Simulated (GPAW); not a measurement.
An input for GPAW 26.7.0 (CaAlSiH (P3m1)):

```python
import json
import numpy as np
from gpaw.mpi import world
from gpaw.hybrids.energy import non_self_consistent_energy
from gpaw.xc.rpa import RPACorrelation

exx = non_self_consistent_energy('full.gpw', 'EXX')
ecut = [96.856, 112.999, 129.141, 145.284, 161.427]
rpa = RPACorrelation('full.gpw', ecut=ecut, nfrequencies=10, skip_gamma=False, txt='rpa.txt')
res = {'exx_terms': exx, 'ec': rpa.calculate()}

if world.rank == 0:
    with open('result.json', 'w') as f:
        json.dump(res, f, default=lambda x: x.tolist())
```

```sh
mpirun -n 4 gpaw python run.py
```

The stored states that it reads are on a 3×3×2 mesh. The structure is trigonal, space group P3m1 (No. 156). Conventional cell: a = 4.073 Å, b = 4.073 Å, c = 4.619 Å, α = 90.00°, β = 90.00°, γ = 120.00°. Ca has 3 H at 2.38 Å and 3 Si at 3.09 Å nearest. Nearest to Al lie 1 H at 1.72 Å and 3 Si at 2.40 Å. Si has 3 Al at 2.40 Å and 3 Ca at 3.09 Å nearest. Nearest to H lie 1 Al at 1.72 Å and 3 Ca at 2.38 Å. Farther neighbours are not listed.

**Question.** How long will it take on 4 MPI ranks of Intel Xeon 6975P-C (Granite Rapids), shared host, and how much memory?

It took 53 s; on shared hardware allow 26 s to 1.8 min. Peak host memory was 1.4 GiB.

[Paths, hosts, dates, memory and timing lines, banners, echoed tables and standing remarks are left out of the program output.]

[Logs are printed without paths, hosts, clocks, repeated set-up lines and the standing remarks that a program may print on its own settings, such as how far it seeks lower states.]

[Runs of the session that timed out or met a known fault of the program may be left out.]

[Hosts, paths, dates, database ids (printed as entryN), source tags and the programs' standing remarks are cut or masked in the printed files.]
